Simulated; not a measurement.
## Polarisability and absorbance of two-dimensional SnSeS (model structure)

Wanted: the polarisability per area and the absorbance of a SnSeS (model structure) sheet. The cell was made here by substitution or stacking, whether or not such a phase is known.

Main program and level: unnamed code; DFT, PBE, plane-wave PAW, default files, scalar-relativistic, independent-particle optical response without local fields.

**1. The structure**

The cell holds 3 atoms: 1 Sn, 1 Se and 1 S. Cell: a = 3.675 Å, b = 3.675 Å, c = 29.694 Å, α = 90.0°, β = 90.0°, γ = 120.0°. The Se of the upper face replaced by S in a single layer of SnSe2. Vacuum lies along c. The height across the vacuum is the one that the program set for its solve, not the one typed.

Coordinates:

```cif
data_structure
_symmetry_space_group_name_H-M 'P 1'
_symmetry_Int_Tables_number 1
_cell_length_a 3.6753
_cell_length_b 3.6753
_cell_length_c 29.6938
_cell_angle_alpha 90.000
_cell_angle_beta 90.000
_cell_angle_gamma 120.000
_cell_volume 347.35
loop_
_atom_site_label
_atom_site_type_symbol
_atom_site_fract_x
_atom_site_fract_y
_atom_site_fract_z
_atom_site_occupancy
Sn1 Sn 0.00000 0.00000 0.32087 1
Se2 Se 0.33333 0.66667 0.27125 1
S3 S 0.66667 0.33333 0.37049 1
```

**2. Relaxation**

Spectra hang on bond lengths, so the cell is first brought to its minimum.

This step: DFT, PBE, plane-wave PAW, default files, scalar-relativistic, relaxation.

The input, input.yaml:

```yaml
crystal:
  lattice:
    - [3.67525198, 0.0, 0.0]
    - [-1.83762599, 3.18286158, 0.0]
    - [0.0, 0.0, 19.055728]
  atoms:
    - { symbol: Sn, position: [0.0, 0.0, 0.5] }
    - { symbol: Se, position: [0.33333333, 0.66666667, 0.42267724] }
    - { symbol: S, position: [0.66666667, 0.33333333, 0.57732276] }
  periodic: [true, true, false]
kpoints:
  mp_grid: { grid: [8, 8, 1] }
scf:
  occupations: { method: fermi_dirac, width: 0.05 }
hamiltonian:
  xc: pbe
  pseudopotentials: { kind: paw }
output:
  forces: true
  stress: true
relax:
  f_tol: 0.02
  max_steps: 50
  cell: {}
```

Command:

```bash
> dft run input.yaml --threads 4 --pin off --max-ram 8192MiB --backend cpu --events-out ev --progress --plain --runs-dir out
```

Numbers of over 12 decimals in the logs are rounded to 6 here.

What it wrote:

```text
Warning: crystal.periodic: the lattice vector that does not repeat stood 0.000° off the slab's normal, 19.056 Å along it as the deck builds it. The run solves the slab on a vector along the normal, 29.694 Å long, with every atom where it was (on the deck's vector they left 16.11 Å outside them, and the widest stretch free of ions among them is 1.47 Å). A fractional position that the run reports is one of the run's ce [...]
crystal.periodic: the lattice vector that does not repeat stood 0.000° off the slab's normal, 19.056 Å along it as the deck builds it. The run solves the slab on a vector along the normal, 29.694 Å long, with every atom where it was (on the deck's vector they left 16.11 Å outside them, and the widest stretch free of ions among them is 1.47 Å). A fractional position that the run reports is one of the run's cell, which [...]
Engine: dft, x86_64-unknown-linux-gnu
Pseudopotentials: kind: paw
Pseudopotential: Sn, paw, valence charge 14, recommended cutoff 420 eV (normal), Sn.paw
Pseudopotential: Se, paw, valence charge 16, recommended cutoff 420 eV (normal), Se.paw
Pseudopotential: S, paw, valence charge 6, recommended cutoff 420 eV (normal), S.paw
Functional definition: PBE
  parameter kappa = 0.804
  parameter beta = 0.066725
  exchange = pbe_x(kappa = kappa, mu = beta*pi^2/3)
  correlation = pbe_c(beta = beta)
Crystal: 3 atoms, lattice volume = 347.352 Å³
Basis set: ecut = 420 eV, 6783 PW (Γ), exchange–correlation on 50×50×400 points (8 copies of the dense FFT grid, shifted against one another)
Bands: 22, of which v1, the nominal top of the filled ones, is band 18 counted from 1 (17 counted from 0)
Symmetry: 6 space group operations
Space group: P3m1 (ITA 156), of the structure as read, at distance tolerance 7.0e-5 Å
k-points: 10 of 64 (time reversal used)
Non-local potential: Sn, projectors of the file, l = 0: 2, l = 1: 2, l = 2: 2, l = 3: 2
Non-local potential: Se, projectors of the file, l = 0: 2, l = 1: 2, l = 2: 3, l = 3: 1
Non-local potential: S, projectors of the file, l = 0: 2, l = 1: 2, l = 2: 2
PAW form: soft (Blöchl's): semilocal exchange-correlation on the pseudo side does not see the compensation charge
PAW one-centre angular grid: Sn, 590 points (default); XC on 64 Gauss nodes
PAW one-centre angular grid: Se, 590 points (default); XC on 64 Gauss nodes
PAW one-centre angular grid: S, 110 points (default); XC on 64 Gauss nodes
Initial density: superposition of atomic densities (neutral atoms: chi_scale 0, normalization atom), corrected by the library's trained network
Initial wavefunctions: pseudopotential atomic-orbital guess
Functional: x = pbe(κ = 0.804, μ = 0.219515), c = pbe(β = 0.066725)
SCF iter   1: F=—  HF=-12396.158646 eV  |F-HF|=—  |Δ(HF+E_count)|=         —  Δρ=9.32e-4  dr2=1.64e-2  ethr=1.77e-3  ⟨swp⟩=14.8  Hψ=1853  notcnv=0
preconditioner: auto → none  [insulator: Δε(μ)=1.337 eV  Ē_g=16.065 eV  σ=0.050 eV  W_gap=1.00  n_scr=16 (ndim 8)  ℏωp=10.2 eV  f_vac=0.775  D(μ)=0.00/eV (n_scr^D=0)  ε∞_Penn≈1.4]
SCF iter   2: F=—  HF=-12396.172589 eV  |F-HF|=—  |Δ(HF+E_count)|=   1.39e-2  Δρ=1.86e-3  dr2=1.37e-1  ethr=4.56e-5  ⟨swp⟩=4.9  Hψ=643  notcnv=0
SCF iter   3: F=—  HF=-12396.157068 eV  |F-HF|=—  |Δ(HF+E_count)|=   1.55e-2  Δρ=3.38e-4  dr2=1.92e-3  ethr=4.56e-5  ⟨swp⟩=4.5  Hψ=469  notcnv=0
SCF iter   4: F=—  HF=-12396.157353 eV  |F-HF|=—  |Δ(HF+E_count)|=   2.85e-4  Δρ=1.57e-4  dr2=1.74e-4  ethr=5.33e-6  ⟨swp⟩=3.0  Hψ=347  notcnv=0
SCF iter   5: F=—  HF=-12396.157605 eV  |F-HF|=—  |Δ(HF+E_count)|=   2.51e-4  Δρ=6.12e-5  dr2=9.28e-6  ethr=4.84e-7  ⟨swp⟩=3.3  Hψ=412  notcnv=0
SCF iter   6: F=—  HF=-12396.157683 eV  |F-HF|=—  |Δ(HF+E_count)|=   7.86e-5  Δρ=1.91e-5  dr2=8.32e-7  ethr=2.58e-8  ⟨swp⟩=4.0  Hψ=471  notcnv=0
SCF iter   7: F=-12396.157688 eV  HF=-12396.157688 eV  |F-HF|=2.81e-9  |Δ(HF+E_count)|=   4.73e-6  Δρ=2.94e-6  dr2=3.19e-8  ethr=2.78e-10  ⟨swp⟩=5.6  Hψ=1220  notcnv=0
SCF 1 converged in 7 iterations: F = -12396.157688 eV  dr2 = 3.19e-8
  greatest PAW one-centre occupation: 1.000 electrons in one spin orbital (limit 2), on the Se atom at site 1 (counted from 0), in its partial waves of l = 2
relax step   1: F+E_penalty+E_count = -12396.15768799 eV  Δ(F+E_penalty+E_count) = +0.000e0 eV  max|allowed force component| = 1.994e0 eV/Å  Δτ_max = 0.0000 Å  P = +5.071 N/m  Ω = 347.352 Å³  fix = [c, alpha, beta]  reactions: c +0.000 N/m  (7 SCF iters, dr2 threshold 1.00e-7 eV, accepted)
Crystal: 3 atoms, lattice volume = 354.230 Å³
Basis set: ecut = 420 eV, 6939 PW (Γ), exchange–correlation on 50×50×400 points (8 copies of the dense FFT grid, shifted against one another)
Initial density: handed on by an earlier stage of this run
Initial wavefunctions: those handed on with the density
iter 1 solved again at ethr=1.44e-3 eV; its pass at ethr=3.10e-3 eV (dr2=5.17e-1 eV) is discarded
SCF iter   1: F=—  HF=-12396.364191 eV  |F-HF|=—  |Δ(HF+E_count)|=         —  Δρ=4.96e-3  dr2=5.17e-1  ethr=1.44e-3  ⟨swp⟩=1.7  Hψ=1775  notcnv=0
preconditioner: auto → none  [insulator: Δε(μ)=0.658 eV  Ē_g=9.305 eV  σ=0.050 eV  W_gap=1.00  n_scr=16 (ndim 8)  ℏωp=7.9 eV  f_vac=0.765  D(μ)=0.01/eV (n_scr^D=0)  ε∞_Penn≈1.7]
SCF iter   2: F=—  HF=-12397.124222 eV  |F-HF|=—  |Δ(HF+E_count)|=   7.60e-1  Δρ=1.59e-2  dr2=1.10e1  ethr=1.44e-3  ⟨swp⟩=6.9  Hψ=646  notcnv=0  recentre
preconditioner: auto → LDOS  [insulator: Δε(μ)=0.208 eV  Ē_g=9.253 eV  σ=0.050 eV  W_gap=0.73  n_scr=16 (ndim 8)  ℏωp=7.9 eV  f_vac=0.765  D(μ)=0.93/eV (n_scr^D=6)  ε∞_Penn≈1.7  β→1.0]
SCF iter   3: F=—  HF=-12396.323556 eV  |F-HF|=—  |Δ(HF+E_count)|=   8.01e-1  Δρ=3.30e-3  dr2=2.14e-1  ethr=1.44e-3  ⟨swp⟩=6.0  Hψ=588  notcnv=0
SCF iter   4: F=—  HF=-12396.295990 eV  |F-HF|=—  |Δ(HF+E_count)|=   2.76e-2  Δρ=8.88e-4  dr2=2.69e-3  ethr=5.95e-4  ⟨swp⟩=3.3  Hψ=399  notcnv=0
SCF iter   5: F=—  HF=-12396.295195 eV  |F-HF|=—  |Δ(HF+E_count)|=   7.95e-4  Δρ=2.46e-4  dr2=1.17e-3  ethr=7.47e-6  ⟨swp⟩=3.6  Hψ=501  notcnv=0
SCF iter   6: F=—  HF=-12396.295096 eV  |F-HF|=—  |Δ(HF+E_count)|=   9.87e-5  Δρ=8.26e-5  dr2=6.92e-5  ethr=3.25e-6  ⟨swp⟩=3.0  Hψ=381  notcnv=0
SCF iter   7: F=—  HF=-12396.295054 eV  |F-HF|=—  |Δ(HF+E_count)|=   4.20e-5  Δρ=2.15e-5  dr2=7.42e-6  ethr=1.92e-7  ⟨swp⟩=3.9  Hψ=534  notcnv=0
SCF iter   8: F=—  HF=-12396.295053 eV  |F-HF|=—  |Δ(HF+E_count)|=   9.46e-7  Δρ=8.60e-6  dr2=4.16e-7  ethr=2.06e-8  ⟨swp⟩=2.9  Hψ=321  notcnv=0
SCF iter   9: F=-12396.295054 eV  HF=-12396.295054 eV  |F-HF|=2.05e-8  |Δ(HF+E_count)|=   1.38e-7  Δρ=3.99e-6  dr2=8.33e-8  ethr=8.33e-10  ⟨swp⟩=6.5  Hψ=910  notcnv=0
SCF 2 converged in 9 iterations: F = -12396.295054 eV  dr2 = 8.33e-8
relax step   2: F+E_penalty+E_count = -12396.29505362 eV  Δ(F+E_penalty+E_count) = -1.374e-1 eV  max|allowed force component| = 1.100e0 eV/Å  Δτ_max = 0.1928 Å  P = +0.998 N/m  Ω = 354.230 Å³  energy of the carried Pulay correction = -3.992e-4 eV  fix = [c, alpha, beta]  reactions: c +0.000 N/m  (9 SCF iters, dr2 threshold 3.00e-7 eV, accepted)
Crystal: 3 atoms, lattice volume = 369.088 Å³
Basis set: ecut = 420 eV, 7239 PW (Γ), exchange–correlation on 50×50×400 points (8 copies of the dense FFT grid, shifted against one another)
iter 1 solved again at ethr=1.91e-4 eV; its pass at ethr=3.10e-3 eV (dr2=6.87e-2 eV) is discarded
SCF iter   1: F=—  HF=-12396.399456 eV  |F-HF|=—  |Δ(HF+E_count)|=         —  Δρ=2.33e-3  dr2=6.99e-2  ethr=1.91e-4  ⟨swp⟩=2.0  Hψ=1737  notcnv=0
preconditioner: auto → none  [insulator: Δε(μ)=0.784 eV  Ē_g=9.384 eV  σ=0.050 eV  W_gap=1.00  n_scr=16 (ndim 8)  ℏωp=7.7 eV  f_vac=0.773  D(μ)=0.00/eV (n_scr^D=0)  ε∞_Penn≈1.7]
SCF iter   2: F=—  HF=-12396.455738 eV  |F-HF|=—  |Δ(HF+E_count)|=   5.63e-2  Δρ=4.09e-3  dr2=6.49e-1  ethr=1.91e-4  ⟨swp⟩=5.7  Hψ=543  notcnv=0  recentre
SCF iter   3: F=—  HF=-12396.390988 eV  |F-HF|=—  |Δ(HF+E_count)|=   6.47e-2  Δρ=1.56e-3  dr2=2.41e-2  ethr=1.91e-4  ⟨swp⟩=4.8  Hψ=486  notcnv=0
SCF iter   4: F=—  HF=-12396.386886 eV  |F-HF|=—  |Δ(HF+E_count)|=   4.10e-3  Δρ=6.56e-4  dr2=1.44e-3  ethr=6.71e-5  ⟨swp⟩=2.0  Hψ=305  notcnv=0
SCF iter   5: F=—  HF=-12396.386527 eV  |F-HF|=—  |Δ(HF+E_count)|=   3.59e-4  Δρ=1.61e-4  dr2=5.71e-5  ethr=4.01e-6  ⟨swp⟩=3.7  Hψ=472  notcnv=0
SCF iter   6: F=—  HF=-12396.386505 eV  |F-HF|=—  |Δ(HF+E_count)|=   2.21e-5  Δρ=5.32e-5  dr2=1.61e-5  ethr=1.59e-7  ⟨swp⟩=3.2  Hψ=433  notcnv=0
SCF iter   7: F=—  HF=-12396.386502 eV  |F-HF|=—  |Δ(HF+E_count)|=   2.83e-6  Δρ=1.58e-5  dr2=1.27e-6  ethr=4.46e-8  ⟨swp⟩=2.9  Hψ=384  notcnv=0
SCF iter   8: F=-12396.386502 eV  HF=-12396.386502 eV  |F-HF|=1.02e-7  |Δ(HF+E_count)|=   1.86e-7  Δρ=4.32e-6  dr2=1.21e-7  ethr=8.33e-10  ⟨swp⟩=7.1  Hψ=1017  notcnv=0
SCF 3 converged in 8 iterations: F = -12396.386502 eV  dr2 = 1.21e-7
relax step   3: F+E_penalty+E_count = -12396.38650196 eV  Δ(F+E_penalty+E_count) = -9.145e-2 eV  max|allowed force component| = 2.748e-1 eV/Å  Δτ_max = 0.0999 Å  P = -0.040 N/m  Ω = 369.088 Å³  energy of the carried Pulay correction = -1.236e-3 eV  fix = [c, alpha, beta]  reactions: c -0.000 N/m  (8 SCF iters, dr2 threshold 3.00e-7 eV, accepted)
[...]
relax step   4: F+E_penalty+E_count = -12396.38551088 eV  Δ(F+E_penalty+E_count) = +9.911e-4 eV  max|allowed force component| = 2.524e-1 eV/Å  Δτ_max = 0.0243 Å  P = -0.189 N/m  Ω = 368.732 Å³  energy of the carried Pulay correction = -1.216e-3 eV  fix = [c, alpha, beta]  (8 SCF iters, dr2 threshold 3.00e-7 eV, rejected (line search))
[...]
relax step   5: F+E_penalty+E_count = -12396.38883897 eV  Δ(F+E_penalty+E_count) = -2.337e-3 eV  max|allowed force component| = 6.269e-3 eV/Å  Δτ_max = 0.0111 Å  P = -0.040 N/m  Ω = 368.864 Å³  energy of the carried Pulay correction = -1.223e-3 eV  fix = [c, alpha, beta]  reactions: c -0.000 N/m  (13 SCF iters, accepted)
Basis set: ecut = 420 eV, 7239 PW (Γ), exchange–correlation on 54×54×400 points (8 copies of the dense FFT grid, shifted against one another)
Initial wavefunctions: pseudopotential atomic-orbital guess (no wavefunctions were taken with the density)
iter 1 solved again at ethr=4.59e-7 eV; its pass at ethr=3.10e-3 eV (dr2=1.65e-4 eV) is discarded
SCF iter   1: F=—  HF=-12396.380584 eV  |F-HF|=—  |Δ(HF+E_count)|=         —  Δρ=2.53e-4  dr2=6.34e-6  ethr=4.59e-7  ⟨swp⟩=5.6  Hψ=2490  notcnv=0
preconditioner: auto → none  [insulator: Δε(μ)=0.967 eV  Ē_g=9.389 eV  σ=0.050 eV  W_gap=1.00  n_scr=16 (ndim 8)  ℏωp=7.7 eV  f_vac=0.772  D(μ)=0.00/eV (n_scr^D=0)  ε∞_Penn≈1.7]
SCF iter   2: F=—  HF=-12396.386724 eV  |F-HF|=—  |Δ(HF+E_count)|=   6.14e-3  Δρ=1.27e-4  dr2=1.72e-6  ethr=1.76e-8  ⟨swp⟩=4.6  Hψ=521  notcnv=0
SCF iter   3: F=—  HF=-12396.389560 eV  |F-HF|=—  |Δ(HF+E_count)|=   2.84e-3  Δρ=3.58e-5  dr2=2.00e-6  ethr=4.78e-9  ⟨swp⟩=3.3  Hψ=359  notcnv=0
SCF iter   4: F=—  HF=-12396.389855 eV  |F-HF|=—  |Δ(HF+E_count)|=   2.95e-4  Δρ=1.98e-5  dr2=6.94e-6  ethr=4.78e-9  ⟨swp⟩=3.5  Hψ=388  notcnv=0  recentre
SCF iter   5: F=—  HF=-12396.389910 eV  |F-HF|=—  |Δ(HF+E_count)|=   5.48e-5  Δρ=1.08e-5  dr2=4.40e-7  ethr=4.78e-9  ⟨swp⟩=2.1  Hψ=275  notcnv=0
SCF iter   6: F=—  HF=-12396.389966 eV  |F-HF|=—  |Δ(HF+E_count)|=   5.64e-5  Δρ=2.09e-6  dr2=7.56e-9  ethr=1.22e-9  ⟨swp⟩=2.7  Hψ=300  notcnv=0
SCF iter   7: F=—  HF=-12396.389970 eV  |F-HF|=—  |Δ(HF+E_count)|=   4.10e-6  Δρ=4.26e-7  dr2=5.07e-10  ethr=2.10e-11  ⟨swp⟩=3.6  Hψ=423  notcnv=0
SCF iter   8: F=—  HF=-12396.389970 eV  |F-HF|=—  |Δ(HF+E_count)|=   3.05e-7  Δρ=8.55e-8  dr2=3.21e-11  ethr=1.41e-12  ⟨swp⟩=3.3  Hψ=397  notcnv=0
SCF iter   9: F=-12396.389971 eV  HF=-12396.389971 eV  |F-HF|=4.81e-9  |Δ(HF+E_count)|=   2.02e-8  Δρ=2.99e-8  dr2=1.93e-12  ethr=1.00e-12  ⟨swp⟩=9.0  Hψ=1214  notcnv=0
SCF 6 converged in 9 iterations: F = -12396.389971 eV  dr2 = 1.93e-12
relax step   6: F+E_penalty+E_count = -12396.38997052 eV  Δ(F+E_penalty+E_count) = -1.132e-3 eV  max|allowed force component| = 7.039e-3 eV/Å  Δτ_max = 0.0000 Å  P = -0.043 N/m  Ω = 368.864 Å³  fix = [c, alpha, beta]  reactions: c -0.000 N/m  stress off target by 4.31e-2 N/m on what of the cell is left free  SCF on the basis re-selected at this cell (its energy is not comparable with the rows above)  (9 SCF iters)
basis re-selected at this cell: Δ(F+E_penalty+E_count) = -1.132e-3 eV, ΔP = -0.003 N/m vs the last step (what re-selecting the basis moved, of the pressure what is left beyond the Pulay correction that the steps carried, after the strain that the cell walked since its last selection, with what the two solves' SCF thresholds leave and, on support functions, any second-order correction that the steps lacked; it is no measure of the basis error at this ecutwfc). The dense FFT grid was sized anew with the basis: this SCF ran on 27×27×200 points, the steps before it on 25×25×200, so part of this shift can come from that change (see relax.cell in the input reference). [rest of the remark cut]
SCF converged after 9 iterations
Free energy (F): -12396.389971 eV
Harris-Foulkes:  -12396.389971 eV  (|F-HF|=4.81e-9)
Internal energy: -12396.389961 eV  (E = F + TS)
E sigma→0 (E₀):  -12396.389966 eV
Entropy (-TS):   -0.000009 eV (-0.003 meV/atom)
Fermi energy:    -5.749611 eV
--- Per-component energies (eV) ---
  E_band       = -979.955069
  E_kinetic    = 410.923440
  E_local      = -60168.961333  (includes V_loc(G=0)·N_el)
  E_nonlocal   = -597.913963
  E_hartree    = 29902.250852
  E_xc         = -581.388814
  E_vxc        = -278.809803  (∫ρ·V_xc dr)
  E_paw        = -6653.321275  (= ΣΔE_a)
  E_vpaw       = -149.694445  (= ΣTr[D̂ρ^β])
  E_aug_tail   = -0.000610  (compensation charges beyond the density's cutoff)
  E_ewald      = 25292.021744
  E_smearing   = -0.000009  (= −TS)
  E_closure    = -0.000000  (closes the sum)
  Σ components = -12396.389971   (vs F -12396.389971, Δ=0.00e0)
--- Forces (eV/Å), atoms counted from 1 ---
  atom   1  Sn    -0.00000000    -0.00000000    -0.00210181
  atom   2  Se    -0.00000000    -0.00000000     0.00703911
  atom   3  S      0.00000000     0.00000000    -0.00493658
  max |Σ_I F_I| component: 7.14e-7 eV/Å
--- 2D stress c σ (N/m, compression-positive) ---
       -0.043129       0.000000       0.000000
        0.000000      -0.043129       0.000000
        0.000000       0.000000      -0.000000
  P = ½ c Tr σ = -0.0431 N/m
--- Relaxed structure (5 steps of the walk, 4 accepted, 1 SCFs on fresh bases) ---
  F+E_penalty+E_count = -12396.38997052 eV   max|allowed force component| = 7.039e-3 eV/Å   (the final SCF, on the basis selected at the relaxed cell)
  cell:  # Å, volume = 368.8639 Å³
    - [3.787347, 0, 0]
    - [-1.893674, 3.279939, 0]
    - [0, 0, 29.693766]
  atoms:
    - { symbol: Sn, position: [1.0579530991158107e-18, 0, 0.322640] }
    - { symbol: Se, position: [0.333333, 0.666667, 0.268249] }
    - { symbol: S, position: [0.666667, 0.333333, 0.371724] }
```

The job ended after 7.7 s (4 threads of AMD EPYC 9R45, shared host; peak memory 0.69 GiB).

With the open boundary the program solves in a cell lengthened to 29.7 Å along the normal; volumes below are of that cell.

The steps of the relaxation:

```
step  energy less that of the first step (eV)  largest force component (eV/Å)  volume (Å³)
   1                                   0.0000                          1.9944       347.35
   2                                  -0.1374                          1.1002       354.23
   3                                  -0.2288                          0.2748       369.09
   4                                  -0.2278                          0.2524       368.73
   5                                  -0.2312                          0.0063       368.86
  6*                                  -0.2323                          0.0070       368.86
```

Relaxation steps marked * repeat the geometry before them on a plane-wave basis chosen anew for their cell, so energy and pressure can jump there. Relaxation step 4 was tried and not accepted.

Forces are held to the 6 operations that the run works with; a distortion that breaks them can't arise in this run.

```
cell as run  before  after  change
      a (Å)   3.675  3.787  +3.1 %
      b (Å)   3.675  3.787  +3.0 %
```

The atoms that moved most (Å, along periodic axes as changes of fractional coordinates times the final cell, across vacuum about the mean position):

```
atom     dx     dy      dz  length
 Se2  0.000  0.000  -0.089   0.089
 Sn1  0.000  0.000   0.053   0.053
  S3  0.000  0.000   0.037   0.037
```

The relaxed structure:

```xyz
3
Lattice="3.7873 0.0000 0.0000 -1.8937 3.2799 0.0000 0.0000 0.0000 29.6938" Properties=species:S:1:pos:R:3
Sn    0.0000    0.0000    9.5804
Se    0.0000    2.1866    7.9653
S     1.8937    1.0933   11.0379
```

The relaxation ends with a largest force component of 0.0070 eV/Å.

(Part 1 of 3 ends here.)

[Logs are printed without paths, hosts, clocks, repeated set-up lines and the standing remarks that a program may print on its own settings, such as how far it seeks lower states.]

[Hosts, paths, dates, database ids (printed as entryN), source tags and the programs' standing remarks are cut or masked in the printed files.]
